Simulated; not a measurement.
Two G0W0 runs on Sr3AlN3 (P6_3/m).

```xyz
14
Lattice="7.6614 0.0000 0.0000 -3.8307 6.6350 0.0000 0.0000 0.0000 5.3959" Properties=species:S:1:pos:R:3 pbc="T T T"
Sr    4.6543    4.2507    1.3490
Sr    5.1848    0.4789    1.3490
Sr    1.6531    1.9054    1.3490
Sr   -0.8236    2.3843    4.0469
Sr   -1.3541    6.1561    4.0469
Sr    2.1777    4.7296    4.0469
Al    3.8307    2.2117    4.0469
Al    0.0000    4.4233    1.3490
N     4.5906    3.9113    4.0469
N     4.9227    0.7038    4.0469
N     1.9788    2.0199    4.0469
N    -0.7599    2.7236    1.3490
N    -1.0920    5.9312    1.3490
N     1.8519    4.6151    1.3490
```

The cell and positions are those that the Materials Project relaxed with its own functionals (PBE, PBE+U or r2SCAN), kept fixed.

The first (start PBE, 3×3×4 mesh, 1031 empty bands, screening to 140 eV, plasmon pole, PAW set soft_1 files; 1 × NVIDIA H100 80GB HBM3 (shared by 6 runs) with 2 threads of AMD EPYC 7R13 (Zen 3), shared host) gave, on its mesh: starting gap 0.50 eV, G0W0 gap 0.91 eV, RPA ε∞ (mean) 7.35, 2.5 min.

**Question.** The second changes start from PBE to LDA and frequency model from plasmon pole to contour deformation. What does it give?

It gave: starting gap 0.45 eV, G0W0 gap 1.01 eV, RPA ε∞ (mean) 7.84, 98 s. The G0W0 gap moves by +0.09 eV, −0.05 eV from the start and +0.14 eV from the correction. Σc changes by −0.09 eV at the valence top and −0.04 eV at the conduction bottom, and Σx − Vxc between them by +0.10 eV.

Limits: not at the basis limit; no spin-orbit coupling; coarse k mesh.

[Paths, hosts, dates, memory and timing lines, banners, echoed tables and standing remarks are left out of the program output.]

[Logs are printed without paths, hosts, clocks, repeated set-up lines and the standing remarks that a program may print on its own settings, such as how far it seeks lower states.]

[Runs of the session that timed out or met a known fault of the program may be left out.]

[Cells called generated may have been cut or substituted from an entry of the Crystallography Open Database or the Materials Project.]

[Hosts, paths, dates, database ids (printed as entryN), source tags and the programs' standing remarks are cut or masked in the printed files.]
